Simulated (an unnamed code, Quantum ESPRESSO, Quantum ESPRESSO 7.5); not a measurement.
## The work function of K(110), 5 layers, level by level

Wanted: work functions and the surface dipole of K(110), 5 layers at several levels, with their cost.

Method: plane-wave DFT, PBE, GBRV ultrasoft pseudopotentials (geometry and cross-check by the unnamed code with PAW datasets; geometry under PBE), in Quantum ESPRESSO 7.5.

Experimental background.

“Anisotropic work function of elemental crystals” (2019, arxiv:1902.07811) quotes from earlier work for K (polycrystalline sample, no single face): work function, loosely compared (polycrystalline sample, no single face) 2.29 eV.

## Step 1: Starting point

The cell holds 5 atoms: 5 K. Its edges and angles: a = 4.529 Å, b = 4.529 Å, c = 30.793 Å, α = 90.0°, β = 90.0°, γ = 70.5°. It derives from K. Vacuum lies along c.

Structure file:

```cif
data_structure
_symmetry_space_group_name_H-M 'P 1'
_symmetry_Int_Tables_number 1
_cell_length_a 4.5293
_cell_length_b 4.5293
_cell_length_c 30.7927
_cell_angle_alpha 90.000
_cell_angle_beta 90.000
_cell_angle_gamma 70.529
_cell_volume 595.57
loop_
_atom_site_label
_atom_site_type_symbol
_atom_site_fract_x
_atom_site_fract_y
_atom_site_fract_z
_atom_site_occupancy
K1 K 0.00000 0.00000 0.25980 1
K2 K 0.50000 0.50000 0.37990 1
K3 K 0.00000 0.00000 0.50000 1
K4 K 0.50000 0.50000 0.62010 1
K5 K 0.00000 0.00000 0.74020 1
```

## Step 2: Relaxation with the unnamed code

A relaxation in the unnamed code fixes the structure of this slab for the runs on it.

input.yaml

```yaml
crystal:
  lattice:
    - [3.6981684656, -2.615, 0.0]
    - [3.6981684656, 2.615, 0.0]
    - [0.0, 0.0, 30.7926738624]
  atoms:
    - { symbol: K, position: [0.0, 0.0, 0.2598020567] }
    - { symbol: K, position: [0.5, 0.5, 0.3799010283] }
    - { symbol: K, position: [0.0, 0.0, 0.5] }
    - { symbol: K, position: [0.5, 0.5, 0.6200989717] }
    - { symbol: K, position: [0.0, 0.0, 0.7401979433] }
kpoints:
  mp_grid: { grid: [6, 6, 1] }
hamiltonian:
  xc: pbe
scf:
  occupations: { method: fermi_dirac, width: 0.1 }
  convergence: { dr2_threshold: 1.0e-08 }
efield:
  axis: 3
  dipole_correction: true
  ramp_position: 0.97
  ramp_width: 0.04
relax:
  f_tol: 0.01
  constraints: [{ sites: [2] }]
output:
  write_potential: true
  write_density: true
  volumetric_format: npy
```

The run is started by

```sh
$ dft run input.yaml --threads 4 --pin off --max-ram 8192MiB --backend cpu --events-out ev --progress --plain --runs-dir out
```

Numbers of over 12 decimals in the logs are rounded to 6 here.

The program printed:

```text
Engine: dft, aarch64-unknown-linux-gnu
Pseudopotentials: kind: paw
Pseudopotential: K, paw, valence charge 9, recommended cutoff 420 eV (normal), K.paw
Functional definition: PBE
  parameter kappa = 0.804
  parameter beta = 0.066725
  exchange = pbe_x(kappa = kappa, mu = beta*pi^2/3)
  correlation = pbe_c(beta = beta)
Crystal: 5 atoms, lattice volume = 595.574 Å³
Basis set: ecut = 420 eV, 11687 PW (Γ), exchange–correlation on 64×64×432 points (8 copies of the dense FFT grid, shifted against one another)
Bands: 28, of which v1, the nominal top of the filled ones, is band 23 counted from 1 (22 counted from 0)
Symmetry: 4 space group operations
k-points: 13 of 36
Non-local potential: K, projectors of the file, l = 0: 3, l = 1: 2, l = 2: 2
PAW form: soft (Blöchl's): semilocal exchange-correlation on the pseudo side does not see the compensation charge
PAW one-centre angular grid: K, 110 points (default); XC on 64 Gauss nodes
Initial density: superposition of atomic densities (neutral atoms: chi_scale 0, normalization atom), corrected by the library's trained network
Initial wavefunctions: pseudopotential atomic-orbital guess
Functional: x = pbe(κ = 0.804, μ = 0.219515), c = pbe(β = 0.066725)
SCF iter   1: F=—  HF=-7688.712022 eV  |F-HF|=—  |Δ(HF+E_count)|=         —  Δρ=7.07e-4  dr2=2.28e-1  ethr=1.77e-3  p=0.001 e·Å  D=3.54e-4 V/Å  ΔV_dip=-0.01 eV  dr2_dipole=3.17e-4  V_vac-E_F(+/−)=2.57/2.59 eV  ⟨swp⟩=9.8  Hψ=1826  notcnv=0
efield: sawtooth ramp at fractional position 0.9700 (set: `efield.ramp_position`, or a place that a band, a saddle search or an elastic batch's reference lends), width 0.0400; the density the first Hamiltonian is built on has a dipole p = 0.001 e·Å; the dipole correction subtracts the counter field D = 3.54e-4 V/Å, which shifts the + side's vacuum level by -0.01 eV against the − side's; the planar-averaged density in the ramp window peaks in size at 4.5e-5 e/Å³
preconditioner: auto → LDOS  [metal: Δε(μ)=0.044 eV  Ē_g=1.853 eV  σ=0.100 eV  W_gap=0.11  n_scr=62 (ndim 8)  ℏωp=3.4 eV  f_vac=0.365  D(μ)=4.90/eV (n_scr^D=10)  β→1.0]
SCF iter   2: F=—  HF=-7688.703207 eV  |F-HF|=—  |Δ(HF+E_count)|=   8.82e-3  Δρ=2.47e-4  dr2=6.26e-3  ethr=5.07e-4  p=0.000 e·Å  D=6.60e-5 V/Å  ΔV_dip=-0.00 eV  dr2_dipole=2.85e-6  V_vac-E_F(+/−)=2.43/2.43 eV  ⟨swp⟩=1.2  Hψ=471  notcnv=0
SCF iter   3: F=—  HF=-7688.703146 eV  |F-HF|=—  |Δ(HF+E_count)|=   6.15e-5  Δρ=2.50e-4  dr2=4.25e-4  ethr=1.39e-5  p=0.000 e·Å  D=2.11e-5 V/Å  ΔV_dip=-0.00 eV  dr2_dipole=2.34e-8  V_vac-E_F(+/−)=2.40/2.40 eV  ⟨swp⟩=2.6  Hψ=545  notcnv=0
SCF iter   4: F=—  HF=-7688.703041 eV  |F-HF|=—  |Δ(HF+E_count)|=   1.05e-4  Δρ=5.42e-5  dr2=5.77e-5  ethr=9.45e-7  p=0.000 e·Å  D=1.91e-5 V/Å  ΔV_dip=-0.00 eV  dr2_dipole=1.02e-7  V_vac-E_F(+/−)=2.39/2.40 eV  ⟨swp⟩=2.1  Hψ=557  notcnv=0
SCF iter   5: F=—  HF=-7688.703065 eV  |F-HF|=—  |Δ(HF+E_count)|=   2.38e-5  Δρ=2.05e-5  dr2=4.65e-6  ethr=1.28e-7  p=0.000 e·Å  D=2.44e-5 V/Å  ΔV_dip=-0.00 eV  dr2_dipole=2.83e-10  V_vac-E_F(+/−)=2.39/2.39 eV  ⟨swp⟩=2.1  Hψ=527  notcnv=0
SCF iter   6: F=—  HF=-7688.703282 eV  |F-HF|=—  |Δ(HF+E_count)|=   2.17e-4  Δρ=3.92e-6  dr2=4.37e-7  ethr=1.03e-8  p=0.000 e·Å  D=2.47e-5 V/Å  ΔV_dip=-0.00 eV  dr2_dipole=2.92e-9  V_vac-E_F(+/−)=2.39/2.39 eV  ⟨swp⟩=2.0  Hψ=624  notcnv=0
SCF iter   7: F=—  HF=-7688.703282 eV  |F-HF|=—  |Δ(HF+E_count)|=   7.59e-8  Δρ=1.36e-6  dr2=8.09e-8  ethr=9.70e-10  p=0.000 e·Å  D=2.38e-5 V/Å  ΔV_dip=-0.00 eV  dr2_dipole=7.84e-12  V_vac-E_F(+/−)=2.39/2.39 eV  ⟨swp⟩=2.8  Hψ=609  notcnv=0
SCF iter   8: F=—  HF=-7688.703282 eV  |F-HF|=—  |Δ(HF+E_count)|=   1.27e-8  Δρ=1.08e-6  dr2=1.16e-8  ethr=1.80e-10  p=0.000 e·Å  D=2.38e-5 V/Å  ΔV_dip=-0.00 eV  dr2_dipole=2.65e-12  V_vac-E_F(+/−)=2.39/2.39 eV  ⟨swp⟩=2.0  Hψ=579  notcnv=0
SCF iter   9: F=-7688.703282 eV  HF=-7688.703282 eV  |F-HF|=1.13e-9  |Δ(HF+E_count)|=   3.77e-9  Δρ=1.78e-7  dr2=1.25e-9  ethr=2.22e-11  p=0.000 e·Å  D=2.38e-5 V/Å  ΔV_dip=-0.00 eV  dr2_dipole=8.12e-12  V_vac-E_F(+/−)=2.39/2.39 eV  ⟨swp⟩=8.4  Hψ=2051  notcnv=0
WARN: efield: at this solve's end the planar-averaged density reaches 1.06e-5 e/Å³ inside the ramp window [0.9375, 0.0425] (bound 1e-5 e/Å³); the window's nearer edge stands 6.08 Å from this solve's nearest atom along the axis. Its work functions, free energy, forces, stress, dipole, levels and responses can be off, and this figure does not tell by how much. A short vacuum, a low `basis.ecutwfc` or `basis.ecutrho_ratio` and negative occupations (`scf.occupations.method`) can put density there. See the manual's quickstart, § The vacuum guard
SCF 1 converged in 9 iterations: F = -7688.703282 eV  dr2 = 1.25e-9
  greatest PAW one-centre occupation: 0.988 electrons in one spin orbital (limit 2), on the K atom at site 4 (counted from 0), in its partial waves of l = 0
relax step   1: F+E_penalty+E_count = -7688.70328229 eV  Δ(F+E_penalty+E_count) = +0.000e0 eV  max|allowed force component| = 6.406e-3 eV/Å  Δτ_max = 0.0000 Å  (9 SCF iters, accepted)
NSCF: frozen V_eff on 13 k-points
the band table was solved once a step of the walk had ended and its energy, with any forces and stress, was formed, with the checks that follow a solve (2085 applications of the Hamiltonian). They found nothing against the state; the energy, forces and stress were not computed again (output.eigenvalues in the input reference)
WARN: The output density's exchange-correlation potential varies sharply where the density is thin. Do not read a vacuum level from v_tot or v_xc, or from such a field of the output density. On a cell that repeats whose density bears no net charge and no dipole along the vacuum's axis use v_es (v_loc + v_h of the components); under efield.dipole_correction with no amplitude use v_es + v_field, which holds any externa [...]
SCF converged after 9 iterations
Free energy (F): -7688.703282 eV
Harris-Foulkes:  -7688.703282 eV  (|F-HF|=1.13e-9)
Internal energy: -7688.546025 eV  (E = F + TS)
E sigma→0 (E₀):  -7688.624654 eV
Entropy (-TS):   -0.157257 eV (-31.451 meV/atom)
Fermi energy:    0.238579 eV
Dipole field:    D = 0.000026 V/Å  (p = 0.000086 e·Å, saw-weighted, corrected)
Work function:   Φ+ = 2.3877 eV   Φ− = 2.3887 eV
Levels:          The Fermi level and band energies are counted from a zero that moves with the ramp; work functions are not
Vacuum region:   at the solve's end the planar-averaged density reaches 1.06e-5 e/Å³ inside the ramp window [0.9375, 0.0425] (bound 1e-5 e/Å³)
--- Per-component energies (eV) ---
  E_band       = -785.782651
  E_kinetic    = 1261.057595
  E_local      = -11895.504454  (includes V_loc(G=0)·N_el)
  E_nonlocal   = 64.775157
  E_hartree    = 5371.695044
  E_xc         = -668.631198
  E_vxc        = -814.986827  (∫ρ·V_xc dr)
  E_paw        = -3909.259040  (= ΣΔE_a)
  E_vpaw       = -144.511105  (= ΣTr[D̂ρ^β])
  E_aug_tail   = -0.000017  (compensation charges beyond the density's cutoff)
  E_efield     = 0.000000  (sawtooth field / dipole correction)
  E_vefield    = -0.000360  (∫n·V_field dr)
  E_ewald      = 2087.320888
  E_smearing   = -0.157257  (= −TS)
  E_closure    = -0.000000  (closes the sum)
  Σ components = -7688.703282   (vs F -7688.703282, Δ=0.00e0)
--- Forces (eV/Å), atoms counted from 1 ---
  atom   1  K      0.00000000    -0.00000000    -0.00640527
  atom   2  K      0.00000000    -0.00000000    -0.00543486
  atom   3  K      0.00000000    -0.00000000    -0.00000011
  atom   4  K     -0.00000000     0.00000000     0.00543373
  atom   5  K     -0.00000000     0.00000000     0.00640634
  max |Σ_I F_I| component: 1.61e-7 eV/Å
--- Band table (eV; the first three rows and the last of 13) ---
  k-point 0: bands = [... 19 lower, -15.3226, -1.8819, -1.6289, -1.1908, -0.6063, 0.0676, 0.8773, 1.3698, ... 1 higher]
  k-point 1: bands = [... 19 lower, -15.3268, -1.6204, -1.3716, -0.9395, -0.3613, 0.3059, 1.0312, 1.5716, ... 1 higher]
  k-point 2: bands = [... 19 lower, -15.3279, -0.8717, -0.6376, -0.2270, 0.3275, 0.9657, 1.4838, 1.5762, ... 1 higher]
  k-point 12: bands = [... 19 lower, -15.3337, 0.7622, 0.9683, 1.0157, 1.0903, 1.3251, 1.4051, 1.6465, ... 1 higher]
--- Relaxed structure (1 steps of the walk, 1 accepted, 0 SCFs on fresh bases) ---
  F+E_penalty+E_count = -7688.70328229 eV   max|allowed force component| = 6.406e-3 eV/Å
  atoms:
    - { symbol: K, position: [0.0, 0.0, 0.259802] }
    - { symbol: K, position: [0.5, 0.5, 0.379901] }
    - { symbol: K, position: [0.0, 0.0, 0.500000] }
    - { symbol: K, position: [0.5, 0.5, 0.6200989717] }
    - { symbol: K, position: [0.0, 0.0, 0.740198] }
```

Run time: 5.1 s. Hardware: 4 threads of Arm Neoverse V2, shared host; peak memory 0.8 GiB.

No atom moved by 0.005 Å in the relaxation.

 Held were the atoms numbered 3; the forces quoted are those on the free ones.

Read from the output:

- free energy: -7688.7033 eV
- energy at zero smearing: -7688.6247 eV
- smearing term TS: 0.1573 eV
- Fermi energy: 0.2386 eV
- symmetry operations: 4
- work function of the upper face: 2.388 eV
- work function of the lower face: 2.389 eV
- dipole along the normal: 8.56e-5 e·Å

[end of part 1 of 4]

[Logs are printed without paths, hosts, clocks, repeated set-up lines and the standing remarks that a program may print on its own settings, such as how far it seeks lower states.]

[Hosts, paths, dates, database ids (printed as entryN), source tags and the programs' standing remarks are cut or masked in the printed files.]

[Maps of the electrostatic potential energy from the unnamed code leave out the sawtooth potential of an applied field or a dipole correction, so their vacuum need not be flat; planar profiles and work functions include it.]
